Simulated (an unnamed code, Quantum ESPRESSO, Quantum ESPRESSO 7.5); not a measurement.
**The work function of Au(111), 5 layers, level by level**

How much energy does it take to lift an electron out of Au(111), 5 layers, and how far do the settings matter?

Program: Quantum ESPRESSO 7.5. Level of theory: plane-wave DFT, PBE, GBRV ultrasoft pseudopotentials (cross-check by the unnamed code with PAW datasets). Results are calculated unless marked as measured.

**Measured values to reproduce.**

“Properties of real metallic surfaces: Effects of density functional semilocality and van der Waals nonlocality” (2017, arxiv:1702.08515) quotes from earlier work for Au (clean (111) face, which reconstructs): work function (clean (111) face, which reconstructs) 5.33 eV.

This is a report of a sequence of runs, with most program output left out.

### 1. The structure

The cell holds 5 atoms: 5 Au. Its edges and angles: a = 2.885 Å, b = 2.885 Å, c = 25.422 Å, α = 90.0°, β = 90.0°, γ = 60.0°. It derives from Au. Vacuum lies along c.

### 2. Relaxing the ions

BFGS moves the free atoms until their forces fall under forc_conv_thr; those flagged 0 0 0 are held.

relax.in

```
&control
  prefix = 'relax'
  outdir = './out'
  pseudo_dir = './pseudo'
  nstep = 40
  forc_conv_thr = 0.001
  calculation = 'relax'
/
&system
  ibrav = 0
  nat = 5
  ntyp = 1
  ecutwfc = 40
  ecutrho = 200
  occupations = 'smearing'
  smearing = 'mv'
  degauss = 0.02
/
&electrons
  conv_thr = 1e-07
  mixing_beta = 0.4
  electron_maxstep = 120
  mixing_mode = 'local-TF'
/
&ions
/
ATOMIC_SPECIES
  Au  196.9666  au_pbe_v1.uspp.F.UPF
CELL_PARAMETERS angstrom
  2.88499566724111 0.00000000000000 0.00000000000000
  1.44249783362056 2.49847953763884 0.00000000000000
  0.00000000000000 0.00000000000000 25.42235639317470
ATOMIC_POSITIONS crystal
  Au  0.666666666700 0.666666666700 0.314683653878
  Au  0.000000000000 0.000000000000 0.407341826939
  Au  0.333333333300 0.333333333300 0.500000000000 0 0 0
  Au  0.666666666700 0.666666666700 0.592658173061
  Au  0.000000000000 0.000000000000 0.685316346122
K_POINTS automatic
  12 12 1 0 0 0
```

On the command line:

```sh
$ OMP_NUM_THREADS=1 mpirun -n 4 pw.x -nk 4 -in relax.in > relax.out
```

Wall time 10 min (4 MPI ranks of Intel Xeon Platinum 8259CL at 2.50GHz (Skylake/Cascade Lake), shared host); peak memory 0.77 GiB.

Step by step:

```
step  energy less that of the first step (eV)  largest force (eV/Å)
   1                                   0.0000                0.4745
   2                                  -0.0095                0.4264
   3                                  -0.0182                0.3755
   4                                  -0.0291                0.3076
   5                                  -0.0420                0.2244
   6                                  -0.0563                0.2514
   7                                  -0.0699                0.3288
   8                                  -0.0777                0.3350
   9                                  -0.0858                0.3006
  10                                  -0.0937                0.2087
  11                                  -0.0993                0.1139
  12                                  -0.1019                0.0083
  13                                  -0.1020                0.0036
```

The atoms that moved most (Å):

```
atom     dx     dy      dz  length
 Au1  0.000  0.000  -0.264   0.264
 Au5  0.000  0.000   0.264   0.264
 Au4  0.000  0.000   0.107   0.107
 Au2  0.000  0.000  -0.107   0.107
```

The relaxation lowers the energy by 20 meV an atom. On the free atoms the largest force ends at 0.004 eV/Å.

This step gave:

* free energy: -7821.8586 eV
* Fermi energy: 4.328 eV

The program's own clock; routines nest. Time by routine:

```
     routine  wall time (s)   calls
       PWSCF          628.3       1
   electrons          610.8      13
     c_bands            407     152
     cegterg          303.4     760
       h_psi          233.8    3116
        fftw          194.8  173218
    vloc_psi          194.3    3116
    sum_band          87.79     152
     mix_rho          66.26     152
        newd          36.92     161
        ffts          31.85   16858
      calbec          29.16    4136
h_psi:calbec          20.45    3116
       s_psi          17.82    3116
```

### 3. SCF with pw.x

One self-consistent run gives the Fermi level and the density from which pp.x builds the potential.

scf.in

```
&control
  prefix = 'scf'
  outdir = './out'
  pseudo_dir = './pseudo'
  calculation = 'scf'
  tprnfor = .true.
/
&system
  ibrav = 0
  nat = 5
  ntyp = 1
  ecutwfc = 40
  ecutrho = 200
  occupations = 'smearing'
  smearing = 'mv'
  degauss = 0.02
/
&electrons
  conv_thr = 1e-07
  mixing_beta = 0.4
  electron_maxstep = 120
  mixing_mode = 'local-TF'
/
ATOMIC_SPECIES
  Au  196.9666  au_pbe_v1.uspp.F.UPF
CELL_PARAMETERS angstrom
  2.88499566724111 0.00000000000000 0.00000000000000
  1.44249783362056 2.49847953763884 0.00000000000000
  0.00000000000000 0.00000000000000 25.42235639317470
ATOMIC_POSITIONS crystal
  Au  0.666666666700 0.666666666700 0.304288395000
  Au  0.000000000000 0.000000000000 0.403142037000
  Au  0.333333333300 0.333333333300 0.500000000000
  Au  0.666666666700 0.666666666700 0.596857963000
  Au  0.000000000000 0.000000000000 0.695711605000
K_POINTS automatic
  12 12 1 0 0 0
```

On the command line:

```sh
$ OMP_NUM_THREADS=1 mpirun -n 4 pw.x -nk 4 -in scf.in > scf.out
```

Wall time 59 s (4 MPI ranks); peak memory 0.57 GiB.

The program's own clock; routines nest. Time by routine:

```
     routine  wall time (s)  calls
       PWSCF          58.64      1
   electrons          54.19      1
     c_bands          35.15     14
     cegterg          27.18     70
       h_psi          21.55    318
        fftw          17.87  15206
    vloc_psi          17.59    318
    sum_band           8.32     14
     mix_rho           6.07     14
        ffts           3.44   1446
        newd           3.31     14
    init_run           3.18      1
      calbec           2.92    408
h_psi:calbec              2    318
```

The run needed 13 iterations to bring the estimated error under 1e-07 Ry.

### 4. Potential by pp.x

The vacuum level is read from the electrostatic potential (plot_num = 11), averaged over planes.

pot.in

```
&inputpp
  prefix = 'scf'
  outdir = './out'
  filplot = 'pot.dat'
  plot_num = 11
/
```

On the command line:

```sh
$ OMP_NUM_THREADS=1 mpirun -n 4 pp.x -in pot.in > pot.out
```

The job ended after 1.8 s (4 MPI ranks; peak memory 0.12 GiB; 6.3 s of CPU time).

Numbers from this step:

```
work function of the upper face                                       : 5.330 eV
slope of the potential above                                          : 2.01e-4 eV/Å
upper vacuum line continued to the top atoms, over the Fermi level    : 5.329 eV
work function of the lower face                                       : 5.330 eV
slope of the potential below                                          : -1.40e-4 eV/Å
lower vacuum line continued to the bottom atoms, over the Fermi level : 5.329 eV
```

The potential energy, planar mean oscillates, so the rows of the table below give means over windows of 1.24 Å about each position, cut where the curve ends. Its maxima inside the range that stand out by 2 % of the span (Å: eV): 7.7: -1.68, 8.9: 1.50, 10.3: -2.11, 11.5: 1.08, 12.8: -2.10, 13.9: 1.08, 15.1: -2.11, 16.5: 1.50, 17.7: -1.68. Its minima: 7.3: -2.34, 8.1: -2.45, 9.8: -2.88, 10.6: -2.84, 12.3: -2.86, 13.1: -2.86, 14.8: -2.84, 15.6: -2.88, 17.3: -2.45, 18.1: -2.34.

Electrostatic potential energy of an electron; zero at the Fermi level. The potential energy, planar mean by z; means over each step:

z (Å), potential energy, planar mean (eV) and a bar from the least value:
```
     0.62       5.33 ##############################
     1.86       5.33 ##############################
     3.10       5.33 ##############################
     4.34       5.32 ##############################
     5.58       5.08 #############################
     6.82       0.75 ############
     8.06      -1.75 ##
     9.30      -0.49 #######
    10.54      -2.24 
    11.78      -0.77 ######
    13.02      -2.20 
    14.26      -0.80 ######
    15.50      -2.16 
    16.74      -0.30 ########
    17.98      -1.68 ##
    19.22       3.91 ########################
    20.46       5.28 ##############################
    21.70       5.33 ##############################
    22.94       5.33 ##############################
    24.18       5.33 ##############################
```

Electrostatic potential energy in the ca plane at fractional y = 0.000, with atoms of Au within 0.2 Å of it. With pseudopotentials it is smooth inside the atoms' cores, unlike the true potential.

Values in eV, 5 rows by 16 columns, each cell a mean:
```
 2.7  0.6 -1.1 -1.9 -4.5  1.0  0.3  2.8  0.2  1.2 -3.9 -1.5  0.0  5.1  5.3  5.3
-1.0 -5.4  0.6 -4.9 -2.2 -2.1 -5.7  0.3 -5.9 -1.7 -1.8 -4.5  3.0  5.2  5.3  5.3
-2.5 -6.9  1.0 -0.9  0.7 -3.4 -7.2 -0.9 -7.3 -2.9  1.1 -0.4  4.0  5.2  5.3  5.3
 0.4 -3.4  0.1 -6.1 -4.1 -0.9 -3.7  1.3 -3.9 -0.5 -3.7 -5.7  1.9  5.1  5.3  5.3
 3.3  1.8 -1.5  0.9 -3.7  1.5  1.5  3.2  1.5  1.7 -3.0  1.1 -0.6  5.0  5.3  5.3
```
Columns run along c (16.0 Å, from fractional 0.26 to 0.89 of the cell; values clipped at the 3rd and 97th percentile), rows up along a (2.9 Å). Atoms in or near the plane, at fractional coordinates: Au at (0.40, 0.00), Au at (0.70, 0.00).

The vacuum is flat to 0.2 meV/Å, so its level is well defined. Inside the slab the curve depends on the local part of the pseudopotentials; only the vacuum level has a meaning of its own.

### 5. Macroscopic average

average.x takes the planar mean and smooths it over a window of one repeat.

avg.in

```
1
pot.dat
1.0
432
3
4.4514182579
```

On the command line:

```sh
$ OMP_NUM_THREADS=1 average.x < avg.in > avg.out
```

Run time: 1.2 s. Hardware: 1 MPI rank; peak memory 0.1 GiB.

Numbers from this step:

```
average.x's running mean inside the slab, on the run's own zero                  : 2.838 eV
mean potential by an exact Fourier window inside the slab, on the run's own zero : 2.840 eV
```

The potential energy (planar mean) oscillates, so the rows of the table below give means over windows of 1.24 Å about each position, cut where the curve ends. Its maxima inside the range that stand out by 2 % of the span (Å: eV): 7.7: -1.66, 9.0: 1.54, 10.2: -2.10, 11.5: 1.06, 12.7: -2.07, 13.9: 1.12, 15.2: -2.10, 16.4: 1.54, 17.7: -1.66. Its minima: 7.3: -2.33, 8.2: -2.45, 9.8: -2.88, 10.7: -2.86, 12.2: -2.85, 13.1: -2.87, 14.8: -2.86, 15.6: -2.88, 17.2: -2.45, 18.1: -2.33.

Electrostatic potential energy of an electron; zero at the Fermi level; window 2.3556 Å. Potential energy against z; means over each step:

```
z (Å)  planar mean (eV)  running mean (eV)
 0.62              5.33               5.33
 1.86              5.33               5.33
 3.10              5.33               5.33
 4.34              5.32               5.30
 5.58              5.09               4.47
 6.82             0.742               1.10
 8.06             -1.75             -0.995
 9.30            -0.485              -1.20
10.54             -2.25              -1.51
11.78            -0.764              -1.46
13.02             -2.21              -1.53
14.26            -0.789              -1.46
15.50             -2.17              -1.41
16.74            -0.292              -1.08
17.98             -1.69             -0.406
19.22              3.93               2.97
20.46              5.29               5.15
21.70              5.33               5.32
22.94              5.33               5.33
24.18              5.33               5.33
```

Where the running mean is not flat inside, average.x's window, rounded to the grid, doesn't match the spacings there.

### 6. Density by pp.x

The density shows how far the electrons spill into the vacuum.

rho.in

```
&inputpp
  prefix = 'scf'
  outdir = './out'
  filplot = 'rho.dat'
  plot_num = 0
/
```

On the command line:

```sh
$ OMP_NUM_THREADS=1 mpirun -n 4 pp.x -in rho.in > rho.out
```

It took 1.6 s on 4 MPI ranks; peak memory 0.12 GiB; 5.7 s of CPU time.

Numbers from this step:

```
electrons by integration : 55.00 e
```

The valence density, planar mean oscillates, so the rows of the table below give means over windows of 2.54 Å about each position, cut where the curve ends. Its maxima inside the range that stand out by 2 % of the span (Å: e/Å³): 7.7: 1.11, 10.3: 1.11, 12.8: 1.11, 15.1: 1.11, 17.7: 1.11. Its minima: 9.0: 0.191, 11.5: 0.208, 13.9: 0.208, 16.4: 0.191.

Mean over planes. The valence density, planar mean by z; means over each step:

```
z (Å)  valence density, planar mean (e/Å³)
 1.27                                    0
 3.81                               2.3e-4
 6.35                                0.251
 8.89                                0.612
11.43                                0.634
13.97                                0.635
16.51                                0.612
19.05                                0.260
21.59                               2.5e-4
24.13                                    0
```

Valence density in the ca plane at fractional y = 0.000, with atoms of Au within 0.2 Å of it. It is the smooth field of the valence electrons, not physical close to the nuclei.

Ten steps, logarithmic in the rise over the least value, from '0' (0.0 e/Å³) to '9' (4.5 e/Å³), each cell a mean:
```
23333335799975333332223333346899863100000000
23454434688764344543334544345788742100000000
34565433456543356654345665434566432000000000
35676533344433456764446765433344321000000000
34666533445433456654345665433455431000000000
24555434577754345543334554335677642100000000
23444335789864334433233443346899753100000000
12333335899975333332223333347999863100000000
```
Columns run along c (16.0 Å, from fractional 0.26 to 0.89 of the cell), rows up along a (2.9 Å). Atoms in or near the plane, at fractional coordinates: Au at (0.40, 0.00), Au at (0.70, 0.00).

The density integrates to 55.000 electrons, as the 55 of the input ask.

### 7. Projections on atomic orbitals

Projections on atomic orbitals tell which layers and orbitals hold the states near the zero of energy.

pdos.in

```
&projwfc
  prefix = 'scf'
  outdir = './out'
  filpdos = 'pdos'
  Emin = -3.672
  Emax = 8.328
  DeltaE = 0.1
  ngauss = 0
  degauss = 0.01
/
```

On the command line:

```sh
$ OMP_NUM_THREADS=1 mpirun -n 4 projwfc.x -in pdos.in > pdos.out
```

Wall time 2.1 s (4 MPI ranks); peak memory 0.23 GiB; 8 s of CPU time.

Read from the output:

```
spilling of the projection : 8.00e-4
```

Projected DOS an atom over height of the atomic layer and energy from the Fermi level. Columns are the atomic layers from the bottom up.

Values in states/eV, 22 rows by 5 columns, each cell a mean:
```
0.44 0.32 0.45 0.32 0.44
0.34 0.21 0.20 0.21 0.34
0.40 0.37 0.18 0.37 0.40
0.25 0.33 0.44 0.33 0.25
0.47 0.20 0.26 0.20 0.47
0.30 0.21 0.17 0.21 0.30
0.51 0.35 0.44 0.35 0.51
1.47 1.38 1.29 1.38 1.47
3.31 2.44 2.29 2.44 3.31
3.13 2.10 1.64 2.10 3.13
2.62 1.62 2.31 1.62 2.62
2.65 2.15 1.76 2.15 2.65
2.79 2.23 2.72 2.23 2.79
1.97 2.47 2.16 2.47 1.97
1.85 2.37 2.64 2.37 1.85
1.10 1.81 1.38 1.81 1.10
1.51 2.09 1.71 2.09 1.51
0.62 1.68 1.96 1.68 0.62
0.32 1.01 1.19 1.01 0.32
0.20 0.45 0.52 0.45 0.20
0.07 0.15 0.17 0.15 0.07
0.06 0.15 0.18 0.15 0.06
```
Columns: height of the atomic layer (Å) from 7.74 to 17.7; rows upwards: energy from the Fermi level (eV) from -8.00 to 1.50.

The atomic orbitals miss 0.1 % of the occupied states; for empty states the projections can miss much more.

### 8. Self-consistent run: open boundaries by the effective screening medium

Open boundaries by another road: assume_isolated = 'esm' with bc1, the slab centred on z = 0.

esm.in is the input of step 3 with these lines changed:

```diff
@@ -1,3 +1,3 @@
 &control
-  prefix = 'scf'
+  prefix = 'esm'
   outdir = './out'
@@ -16,2 +16,4 @@
   degauss = 0.02
+  assume_isolated = 'esm'
+  esm_bc = 'bc1'
 /
@@ -30,7 +32,7 @@
 ATOMIC_POSITIONS crystal
-  Au  0.666666666700 0.666666666700 0.304288395000
-  Au  0.000000000000 0.000000000000 0.403142037000
-  Au  0.333333333300 0.333333333300 0.500000000000
-  Au  0.666666666700 0.666666666700 0.596857963000
-  Au  0.000000000000 0.000000000000 0.695711605000
+  Au  0.666666666700 0.666666666700 -0.195711605000
+  Au  0.000000000000 0.000000000000 -0.096857963000
+  Au  0.333333333300 0.333333333300 0.000000000000
+  Au  0.666666666700 0.666666666700 0.096857963000
+  Au  0.000000000000 0.000000000000 0.195711605000
 K_POINTS automatic
```

On the command line:

```sh
$ OMP_NUM_THREADS=1 mpirun -n 4 pw.x -nk 4 -in esm.in > esm.out
```

The job ended after 99 s (4 MPI ranks; peak memory 0.63 GiB).

Numbers from this step:

```
Fermi energy                                                   : -5.329 eV
vacuum line at the lower end of the cell, over the Fermi level : 5.329 eV
vacuum line at the upper end of the cell, over the Fermi level : 5.329 eV
```

The potential energy, planar mean oscillates, so the rows of the table below give means over windows of 1.24 Å about each position, cut where the curve ends. Its maxima inside the range that stand out by 2 % of the span (Å: eV): -5.0: -1.66, -3.7: 1.55, -2.5: -2.11, -1.2: 1.11, 0.0: -2.07, 1.2: 1.11, 2.5: -2.11, 3.7: 1.55, 5.0: -1.66. Its minima: -5.4: -2.32, -4.5: -2.44, -2.9: -2.85, -2.0: -2.87, -0.5: -2.87, 0.5: -2.87, 2.0: -2.87, 2.9: -2.85, 4.5: -2.44, 5.4: -2.32.

Electrostatic potential energy of an electron; zero at the Fermi level. Table of potential energy, planar mean by z; means over each step:

z (Å), potential energy, planar mean (eV) and a bar from the least value:
```
   -12.03       5.33 ##############################
   -10.79       5.33 ##############################
    -9.55       5.33 ##############################
    -8.31       5.32 ##############################
    -7.07       5.04 #############################
    -5.83       0.42 ##########
    -4.59      -1.63 ##
    -3.35      -0.65 ######
    -2.11      -2.13 
    -0.87      -0.89 #####
     0.37      -2.08 
     1.61      -0.92 #####
     2.85      -2.03 
     4.09      -0.43 #######
     5.33      -1.54 ##
     6.57       4.13 #########################
     7.81       5.29 ##############################
     9.05       5.33 ##############################
    10.29       5.33 ##############################
    11.53       5.33 ##############################
```

The vacuum levels are read from the outermost 0.7 Å of the cell on either side.

The run needed 20 iterations to bring the estimated error under 1e-07 Ry.

The upper level is 5.329 eV against 5.330 eV from the periodic run.

### 9. SCF with pw.x: PBE, PseudoDojo norm-conserving

The geometry stays; functional or pseudopotentials change.

Level of this step: plane-wave DFT, PBE, PseudoDojo norm-conserving pseudopotentials (Quantum ESPRESSO 7.5).

dojo-pbe.in

```
&control
  prefix = 'dojo-pbe'
  outdir = './out'
  pseudo_dir = './pseudo'
  calculation = 'scf'
  tprnfor = .true.
/
&system
  ibrav = 0
  nat = 5
  ntyp = 1
  ecutwfc = 64
  ecutrho = 256
  occupations = 'smearing'
  smearing = 'mv'
  degauss = 0.02
/
&electrons
  conv_thr = 1e-07
  mixing_beta = 0.4
  electron_maxstep = 120
  mixing_mode = 'local-TF'
/
ATOMIC_SPECIES
  Au  196.9666  Au.dojo-sr-pbe-0.4.1-standard.upf
CELL_PARAMETERS angstrom
  2.88499566724111 0.00000000000000 0.00000000000000
  1.44249783362056 2.49847953763884 0.00000000000000
  0.00000000000000 0.00000000000000 25.42235639317470
ATOMIC_POSITIONS crystal
  Au  0.666666666700 0.666666666700 0.304288395000
  Au  0.000000000000 0.000000000000 0.403142037000
  Au  0.333333333300 0.333333333300 0.500000000000
  Au  0.666666666700 0.666666666700 0.596857963000
  Au  0.000000000000 0.000000000000 0.695711605000
K_POINTS automatic
  12 12 1 0 0 0
```

On the command line:

```sh
$ OMP_NUM_THREADS=1 mpirun -n 4 pw.x -nk 4 -in dojo-pbe.in > dojo-pbe.out
```

The job ended after 1.7 min (4 MPI ranks; peak memory 0.78 GiB).

Read from the output:

- free energy: -20162.9075 eV
- Fermi energy: 6.694 eV

### 10. Potential by pp.x

dojo-pbe.pot.in

```
&inputpp
  prefix = 'dojo-pbe'
  outdir = './out'
  filplot = 'dojo-pbe.pot.dat'
  plot_num = 11
/
```

On the command line:

```sh
$ OMP_NUM_THREADS=1 mpirun -n 4 pp.x -in dojo-pbe.pot.in > dojo-pbe.pot.out
```

It took 1.3 s on 4 MPI ranks; peak memory 0.11 GiB.

Numbers from this step:

| Quantity | Value |
| --- | --- |
| work function of the upper face | 5.320 eV |
| slope of the potential above | 1.24e-4 eV/Å |
| upper vacuum line continued to the top atoms, over the Fermi level | 5.319 eV |
| work function of the lower face | 5.320 eV |
| slope of the potential below | -8.03e-5 eV/Å |
| lower vacuum line continued to the bottom atoms, over the Fermi level | 5.319 eV |

The upper face goes from 5.330 eV (PBE, GBRV) to 5.320 eV, a change of -0.010 eV, a small one, from the pseudopotentials and their cutoffs.

(Part 1 of 2 ends here.)

[Logs are printed without paths, hosts, clocks, repeated set-up lines and the standing remarks that a program may print on its own settings, such as how far it seeks lower states.]

[Hosts, paths, dates, database ids (printed as entryN), source tags and the programs' standing remarks are cut or masked in the printed files.]

[Maps of the electrostatic potential energy from the unnamed code leave out the sawtooth potential of an applied field or a dipole correction, so their vacuum need not be flat; planar profiles and work functions include it.]
